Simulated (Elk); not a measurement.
# TiTe2: convergence and level of theory in optics

Aim: to see which settings the spectrum of TiTe2 depends on, and what each costs.

Method: DFT, LDA, all-electron APW+lo, Dirac cores, scalar-relativistic bands, independent-particle optical response without local fields, in Elk 11.2.3 (patched build).

## (1) The structure

The structure is trigonal, space group P-3m1 (No. 164). The conventional cell has a = 3.777 Å, b = 3.777 Å, c = 6.498 Å, α = 90.00°, β = 90.00°, γ = 120.00°. Nearest to Te lie 3 Ti at 2.77 Å. Nearest to Ti lie 6 Te at 2.77 Å. Farther neighbours and most contacts between anions are not listed.

## (2) Ground state

The self-consistent density comes first; it also tells whether there is a gap, which decides the occupations and the need for a Drude term.

This step: DFT, LDA, all-electron APW+lo, Dirac cores, scalar-relativistic bands, ground state (Elk 11.2.3 (patched build)).

elk.in reads:

```
tasks
  0
  120

xctype
  3

nempty
  9

lorbcnd
  .true.

rgkmax
  7.0

swidth
  0.0018375

maxscl
  100

epsengy
  1e-05

sppath
  './'

avec
  7.137495572718 0.000000000000 0.000000000000
  -3.568747786359 6.181252485373 0.000000000000
  0.000000000000 0.000000000000 12.279440357818

atoms
  2
  'Te.in'
  2
  0.333333333333 0.666666666667 0.737200000000   0.000 0.000 0.000
  0.666666666667 0.333333333333 0.262800000000   0.000 0.000 0.000
  'Ti.in'
  1
  0.000000000000 0.000000000000 0.000000000000   0.000 0.000 0.000

ngridk
  9 9 4
```

Run with:

```
$ OMP_NUM_THREADS=4 elk
```

Numbers of over 12 decimals in the logs are rounded to 6 here.

What it wrote:

```text
┌─────────────────────────┐
│ Elk code version 11.2.3 │
└─────────────────────────┘

All units are atomic (Hartree, Bohr, etc.)

┌─────────────────────────────────────────────────┐
│ Ground-state run starting from atomic densities │
└─────────────────────────────────────────────────┘

Lattice vectors :
   7.137495573       0.000000000       0.000000000
  -3.568747786       6.181252485       0.000000000
   0.000000000       0.000000000       12.27944036

Reciprocal lattice vectors :
  0.8803067187      0.5082453210      -0.000000000
[...]
muffin-tins (core leakage)
  species : 1 (Te)
[...]
atom 2                    :    50.01625370     (  0.4046640499E-03)
  species : 2 (Ti)
   atom 1                    :    20.28301427     ( -0.3536580412E-05)
 total in muffin-tins        :    120.3155217
 total calculated charge     :    125.9981948
 total charge                :    126.0000000
 error                       :   0.1805226160E-02

┌──────────────────────────────┐
│ Self-consistent loop stopped │
└──────────────────────────────┘

Warning : core states of species 1 leak from the muffin-tin :   0.4046640499E-03

Wrote STATE.OUT
[key lines of the parts left out:]
total energy                :     -14434.664038103
```

The job ended after 14 s (4 threads of Arm Neoverse V1, shared host; peak memory 0.11 GiB).

This step gave:

```
total energy           : -14435 Ha
Fermi energy           : 5.939 eV
DOS at the Fermi level : 1.568 states/eV/cell
```

There are states at the Fermi level within the smearing, so the occupations stay smeared and the carriers get a Drude term.

## (3) Independent particles

The spectrum is a sum over vertical transitions between filled and empty bands at the fixed density, so many empty bands are needed.

This step: DFT, LDA, all-electron APW+lo, Dirac cores, scalar-relativistic bands, independent-particle optical response without local fields (Elk 11.2.3 (patched build)).

Edit elk.in of step 2 so:

```diff
@@ -1,4 +1,10 @@
 tasks
-  0
-  120
+  121
+
+optcomp
+  1 1
+  3 3
+
+intraband
+  .true.
 
@@ -17,9 +23,7 @@
 swidth
-  0.0018375
+  0.0055124
 
-maxscl
-  100
-
-epsengy
-  1e-05
+wplot
+  400 100 0
+  0.0 0.58799
```

Run with:

```
$ OMP_NUM_THREADS=4 elk
```

What it wrote:

```text
┌─────────────────────────────────┐
│ Elk code version 11.2.3 started │
└─────────────────────────────────┘

┌────────────────────┐
│ Current task : 121 │
└────────────────────┘

Info(dielectric):
 dielectric tensor written to EPSILON_ij.OUT
 optical conductivity written to SIGMA_ij.OUT
 plasma frequency written to PLASMA_ij.OUT
 for components
  i = 1, j = 1
  i = 3, j = 3

┌──────────────────┐
│ Elk code stopped │
└──────────────────┘
```

The job ended after 1.6 s (4 threads; peak memory 0.04 GiB; 6.1 s of CPU time).

Read-outs, printed or worked out from the files:

| Property | Result |
| --- | --- |
| Drude plasma energy, first axis | 2.783 eV |

The Im ε has structure finer than the step of the table below, so its rows give means over 0.5 eV, whole bins alone (the curve runs from 0.32 to 16.0 eV). Peaks (eV: height): E ∥ x 0.64: 58.0; E ∥ z 1.36: 12.3, 3.16: 15.2, 6.20: 7.88, 7.24: 7.31.

Sum at mesh points, not converged in k. Table of Im ε by photon energy; means over each step:

```
photon energy (eV)  E ∥ x  E ∥ z
               1.0   37.5   8.37
               1.5   13.2   10.3
               2.0   12.6   11.2
               2.5   11.0   12.6
               3.0   9.81   14.5
               3.5   10.3   13.1
               4.0   9.45   10.9
               4.5   7.62   8.63
               5.0   5.81   7.32
               5.5   4.64   6.81
               6.0   3.67   6.38
               6.5   4.78   6.10
               7.0   6.24   6.93
               7.5   5.44   6.38
               8.0   5.78   4.27
               8.5   5.16   3.84
               9.0   3.52   3.67
               9.5   2.93   3.42
              10.0   2.37   2.59
              10.5   1.94   2.09
              11.0   1.77   1.80
              11.5   1.70   1.69
              12.0   1.63   1.35
              12.5   1.29  0.942
              13.0   1.07  0.886
              13.5  0.880  0.908
              14.0  0.713  0.674
              14.5  0.570  0.506
              15.0  0.451  0.445
              15.5  0.432  0.411
```

## (4) Ground state with PBE

The potential changes, so the ground state is converged anew from the last density.

This step: DFT, PBE, all-electron APW+lo, Dirac cores, scalar-relativistic bands, ground state (Elk 11.2.3 (patched build)).

Edit elk.in of step 3 so:

```diff
@@ -1,13 +1,7 @@
 tasks
-  121
-
-optcomp
-  1 1
-  3 3
-
-intraband
-  .true.
+  1
+  120
 
 xctype
-  3
+  20
 
@@ -23,7 +17,9 @@
 swidth
-  0.0055124
+  0.0018375
 
-wplot
-  400 100 0
-  0.0 0.58799
+maxscl
+  100
+
+epsengy
+  1e-05
```

Run with:

```
$ OMP_NUM_THREADS=4 elk
```

What it wrote:

```text
30
 correlation                 :     -6.594142
 electron entropic           :    -0.45074414456763E-03
 total energy                :     -14443.870940676

Density of states at Fermi energy :    42.67726475
 (states/Hartree/unit cell)

Estimated indirect band gap :   0.3547207469E-03
 from k-point 18 to k-point 5
Estimated direct band gap   :   0.1687945563E-01
 at k-point 2

Charges :
 core                        :    82.00000000
 valence                     :    44.00000000
 interstitial                :    5.684782990
[...]
muffin-tins (core leakage)
  species : 1 (Te)
[...]
atom 2                    :    50.00917916     (  0.4021381040E-03)
  species : 2 (Ti)
   atom 1                    :    20.26236373     ( -0.2204306817E-06)
 total in muffin-tins        :    120.2807220
 total calculated charge     :    125.9981869
 total charge                :    126.0000000
 error                       :   0.1813106017E-02

┌──────────────────────────────┐
│ Self-consistent loop stopped │
└──────────────────────────────┘

Warning : core states of species 1 leak from the muffin-tin :   0.4021381040E-03

Wrote STATE.OUT
[key lines of the parts left out:]
total energy                :     -14447.699313941
```

Elapsed: 21 s, on 4 threads; peak memory 0.13 GiB.

This step gave:

| Item | Value |
| --- | --- |
| total energy | -14448 Ha |
| Fermi energy | 6.280 eV |
| DOS at the Fermi level | 1.540 states/eV/cell |

## (5) Functional PBE

Another local or semilocal functional on the same cell shows how much of the result is the choice of functional.

This step: DFT, PBE, all-electron APW+lo, Dirac cores, scalar-relativistic bands, independent-particle optical response without local fields (Elk 11.2.3 (patched build)).

Edit elk.in of step 4 so:

```diff
@@ -1,4 +1,10 @@
 tasks
-  1
-  120
+  121
+
+optcomp
+  1 1
+  3 3
+
+intraband
+  .true.
 
@@ -17,9 +23,7 @@
 swidth
-  0.0018375
+  0.0055124
 
-maxscl
-  100
-
-epsengy
-  1e-05
+wplot
+  400 100 0
+  0.0 0.58799
```

Run with:

```
$ OMP_NUM_THREADS=4 elk
```

What it wrote:

```text
┌─────────────────────────────────┐
│ Elk code version 11.2.3 started │
└─────────────────────────────────┘

Info(readinput): the functional depends on the density's gradient
 muffin-tin radial points multiplied by    2.00000
 (not where nrmtscf is given)

┌────────────────────┐
│ Current task : 121 │
└────────────────────┘

Info(dielectric):
 dielectric tensor written to EPSILON_ij.OUT
 optical conductivity written to SIGMA_ij.OUT
 plasma frequency written to PLASMA_ij.OUT
 for components
  i = 1, j = 1
  i = 3, j = 3

┌──────────────────┐
│ Elk code stopped │
└──────────────────┘
```

Elapsed: 1.7 s, on 4 threads; peak memory 0.04 GiB; 6.7 s of CPU time.

This step gave:

| Item | Value |
| --- | --- |
| Drude plasma energy, first axis | 2.762 eV |

The Im ε, E ∥ x has structure finer than the step of the table below, so its rows give means over 0.5 eV, whole bins alone (the curve runs from 0.32 to 16.0 eV). Peaks (eV: height): base run 0.64: 58.0; functional PBE 0.64: 56.1.

The runs together, line E ∥ x. Im ε, E ∥ x against photon energy; means over each step:

```
photon energy (eV)  base run  functional PBE
               1.0      37.5            37.7
               1.5      13.2            13.1
               2.0      12.6            12.1
               2.5      11.0            11.0
               3.0      9.81            9.87
               3.5      10.3            10.1
               4.0      9.45            9.49
               4.5      7.62            7.65
               5.0      5.81            5.62
               5.5      4.64            4.76
               6.0      3.67            3.60
               6.5      4.78            4.68
               7.0      6.24            6.33
               7.5      5.44            5.67
               8.0      5.78            5.85
               8.5      5.16            5.30
               9.0      3.52            3.64
               9.5      2.93            2.93
              10.0      2.37            2.41
              10.5      1.94            1.96
              11.0      1.77            1.77
              11.5      1.70            1.70
              12.0      1.63            1.65
              12.5      1.29            1.29
              13.0      1.07            1.08
              13.5     0.880           0.871
              14.0     0.713           0.707
              14.5     0.570           0.562
              15.0     0.451           0.452
              15.5     0.432           0.430
```

The Drude plasma energy along the first axis goes from 2.78 to 2.76 eV, at 1.4 times the base run's time with the bands' step included (this step alone took 1.7 s, against 1.6 s).

## (6) Ground state with TB-mBJ

This step: DFT, mBJ, all-electron APW+lo, Dirac cores, scalar-relativistic bands, ground state (Elk 11.2.3 (patched build)).

Edit elk.in of step 5 so:

```diff
@@ -1,13 +1,10 @@
 tasks
-  121
-
-optcomp
-  1 1
-  3 3
-
-intraband
-  .true.
+  1
+  120
 
 xctype
-  20
+  100 208 12
+
+metagga
+  .true.
 
@@ -23,7 +20,9 @@
 swidth
-  0.0055124
+  0.0018375
 
-wplot
-  400 100 0
-  0.0 0.58799
+maxscl
+  100
+
+epsengy
+  1e-05
```

Run with:

```
$ OMP_NUM_THREADS=4 elk
```

What it wrote:

```text
43.677868785

Density of states at Fermi energy :    41.85979363
 (states/Hartree/unit cell)

Estimated indirect band gap :   0.3986181855E-03
 from k-point 6 to k-point 18
Estimated direct band gap   :   0.1314129780E-01
 at k-point 6

Charges :
 core                        :    82.00000000
 valence                     :    44.00000000
 interstitial                :    5.718182511
 muffin-tins (core leakage)
  species : 1 (Te)
   atom 1                    :    50.01011508     (  0.4023396056E-03)
   atom 2                    :    50.01011508     (  0.4023396056E-03)
  species : 2 (Ti)
   atom 1                    :    20.26158733     ( -0.2363136709E-07)
 total in muffin-tins        :    120.2818175
 total calculated charge     :    125.9981841
 total charge                :    126.0000000
 error                       :   0.1815941741E-02

Tran-Blaha '09 constant c :    1.164137096

RMS change in Kohn-Sham potential (target) :    814.7988442     (   1000000.000    )
Absolute change in total energy (target)   :    9.301464911     (  0.1000000000E-04)

[... 96 loops left out ...]

┌──────────────────┐
│ Loop number : 99 │
└──────────────────┘

Energies :
 Fermi                       :     0.156126
 sum of occupied eigenvalues :     -8834.3532386269
 electron kinetic            :      15329.972732403
 core electron kinetic       :      14852.093947169
 Coulomb                     :     -29379.308045921
 Coulomb potential           :     -23405.571739568
 nuclear-nuclear             :     -1417.5464800083
 electron-nuclear            :     -32546.582798496
 Hartree                     :      4584.8212325837
 Madelung                    :     -17676.522176137
 xc potential                :     -758.75423146142
 exchange                    :      0.000000
 correlation                 :      0.000000
 electron entropic           :    -0.43253651738098E-03
 total energy                :     -14049.335746055

Density of states at Fermi energy :    43.18633776
 (states/Hartree/unit cell)

Estimated indirect band gap :   0.2370614118E-03
 from k-point 26 to k-point 39
Estimated direct band gap   :   0.2905334270E-01
 at k-point 19

Charges :
 core                        :    82.00000000
 valence                     :    44.00000000
 interstitial                :    1.673239155
 muffin-tins (core leakage)
  species : 1 (Te)
[...]
species : 2 (Ti)
[...]
total in muffin-tins        :    124.3267608
 total calculated charge     :    125.9984906
 total charge                :    126.0000000
 error                       :   0.1509409098E-02

Tran-Blaha '09 constant c :    1.558092285

RMS change in Kohn-Sham potential (target) :    314.3677450     (   1000000.000    )
Absolute change in total energy (target)   :    22.03851853     (  0.1000000000E-04)

┌───────────────────┐
│ Loop number : 100 │
└───────────────────┘

Reached self-consistent loops maximum

Energies :
 Fermi                       :     0.520302
 sum of occupied eigenvalues :     -8797.9294495565
 electron kinetic            :      15241.467097236
 core electron kinetic       :      14820.939458025
 Coulomb                     :     -29354.381335873
 Coulomb potential           :     -23465.029902423
 nuclear-nuclear             :     -1417.5464800083
 electron-nuclear            :     -32434.292559427
 Hartree                     :      4497.4577035616
 Madelung                    :     -17621.866384662
 xc potential                :     -574.36664436962
 exchange                    :      0.000000
 correlation                 :      0.000000
 electron entropic           :    -0.20048451954885E-06
 total energy                :     -14112.914238838

Density of states at Fermi energy :   0.5372992065E-02
 (states/Hartree/unit cell)

Estimated indirect band gap :   0.3428152645E-01
 from k-point 1 to k-point 5
Estimated direct band gap   :   0.4953498894E-01
 at k-point 17

Charges :
 core                        :    82.00000000
 valence                     :    44.00000000
 interstitial                :    4.062526338
 muffin-tins (core leakage)
  species : 1 (Te)
[...]
atom 2                    :    51.76037789     (  0.2136279615E-03)
  species : 2 (Ti)
   atom 1                    :    18.41671787     ( -0.2378883046E-07)
 total in muffin-tins        :    121.9374737
 total calculated charge     :    125.9983603
 total charge                :    126.0000000
 error                       :   0.1639677335E-02

Tran-Blaha '09 constant c :    1.374413844

┌──────────────────────────────┐
│ Self-consistent loop stopped │
└──────────────────────────────┘

Warning : core states of species 1 leak from the muffin-tin :   0.2136279615E-03

Wrote STATE.OUT
```

Run time: 7.3 min. Hardware: 4 threads; peak memory 0.45 GiB.

The run stopped without converging, so none of its numbers is a property of the system.

[end of part 1 of 2]

[Machine, clock and banner lines and Python warnings are left out of the logs.]

[Logs are printed without paths, hosts, clocks, repeated set-up lines and the standing remarks that a program may print on its own settings, such as how far it seeks lower states.]

[Hosts, paths, dates, database ids (printed as entryN), source tags and the programs' standing remarks are cut or masked in the printed files.]
